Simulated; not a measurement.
Computed results, one entry a study.

```yaml
crystal:
  lattice:
    - [4.899776779, 0.0, 0.0]
    - [-2.4498883895, 4.2433311635, 0.0]
    - [0.0, 0.0, 5.93565595]
  atoms:
    - { symbol: Zr, position: [0.6666666667, 0.3333333333, 0.25] }
    - { symbol: Zr, position: [0.3333333333, 0.6666666667, 0.75] }
    - { symbol: Zr, position: [0.0, 0.0, 0.5] }
    - { symbol: Zr, position: [0.0, 0.0, 0.0] }
    - { symbol: Al, position: [0.6666666667, 0.3333333333, 0.75] }
    - { symbol: Al, position: [0.3333333333, 0.6666666667, 0.25] }
kpoints:
  mp_grid: { grid: [12, 12, 6] }
  band_path:
    path:
      - [[0.0, 0.0, 0.0], [0.5, 0.0, 0.0], [0.333333, 0.333333, 0.0], [0.0, 0.0, 0.0], [0.0, 0.0, 0.5], [0.5, 0.0, 0.5], [0.333333, 0.333333, 0.5], [0.0, 0.0, 0.5]]
      - [[0.5, 0.0, 0.5], [0.5, 0.0, 0.0]]
      - [[0.333333, 0.333333, 0.5], [0.333333, 0.333333, 0.0]]
    npoints: 5
scf:
  occupations: { method: fermi_dirac, width: 0.05 }
  n_extra_bands: 10
hamiltonian:
  xc: r2scan
  pseudopotentials: { kind: paw }
output:
  forces: true
  stress: true
  dos:
    projected: true
    de: 0.05
    e_range: [-30, 12]
    nscf_kmesh: { grid: [12, 12, 8] }
  fatbands: true
  eigenstates:
    kpoints:
      - [0.0, 0.0, 0.0]
      - [0.05, 0.0, 0.0]
      - [0.1, 0.0, 0.0]
      - [0.15, 0.0, 0.0]
      - [0.2, 0.0, 0.0]
      - [0.25, 0.0, 0.0]
      # [... 33 more points ...]
      - [0.0, 0.0, -0.14285714]
      - [0.0, 0.0, -0.07142857]
    e_range: [-9.0, 4.0]
    unfold: { supercell_matrix: [[1, 0, 0], [0, 1, 0], [0, 0, 2]] }
  write_density: true
  write_potential: true
  elf: true
  volumetric_format: npy
# title: Effective band structure of Zr2Al
# method: DFT, r2SCAN, plane-wave PAW, default files, scalar-relativistic
# program: unnamed code
# settings: cutoff 500 eV, 12×12×6 k-mesh, Fermi-Dirac occupations, smearing width 0.05 eV, photon energies (21.2, 60, 1486.7, 5414.7, 8047.8) eV, gaussian fwhm 0.45 eV, lorentzian fwhm at zero 0.2 eV, sample temperature 300 K, light unpolarised, analyser angle 60 deg from the beam (unpolarised) or the polarisation (linear), emission gaussian fwhm 0.8 eV, DOS k mesh 12×12×8, DOS method tetrahedron, spectral half width 0.2 eV, supercell matrix ([1, 0, 0], [0, 1, 0], [0, 0, 2]), paw
# cost: 1 run, 25 s in all on 4 threads of Intel Xeon Platinum 8259CL at 2.50GHz (Skylake/Cascade Lake), shared host (the runs of this entry)
# notes: At 1486.7 eV the valence spectrum has its highest listed peaks within 13 eV at 0.5 eV (Zr 4d), 1.4 eV (Zr 4d) and 5.2 eV (Zr 4d), and the deeper Zr 4p line at 27.4 eV is higher still (without the spin–orbit splitting that a measurement shows).
# least gap of the main run, on its meshes and path: under 0.05 eV or none
# weight of the stored levels near the edges (6 eV each way at most) held by levels of under half a state: 21 %, in 6.8 levels a point
# strongest listed peak within 13 eV of the zero, at 1486.7 eV: 0.5 eV binding, mostly Zr 4d
# strongest listed peak within 13 eV of the zero, at 21.2 eV: 0.5 eV binding, mostly Zr 4d
# Zr 4d centre of the filled part: -1.91 eV (3.2 states an atom)
```

[Logs are printed without paths, hosts, clocks, repeated set-up lines and the standing remarks that a program may print on its own settings, such as how far it seeks lower states.]

[Hosts, paths, dates, database ids (printed as entryN), source tags and the programs' standing remarks are cut or masked in the printed files.]

[Maps of the electrostatic potential energy from the program leave out the sawtooth potential of an applied field or a dipole correction, so their vacuum need not be flat; work functions include it.]
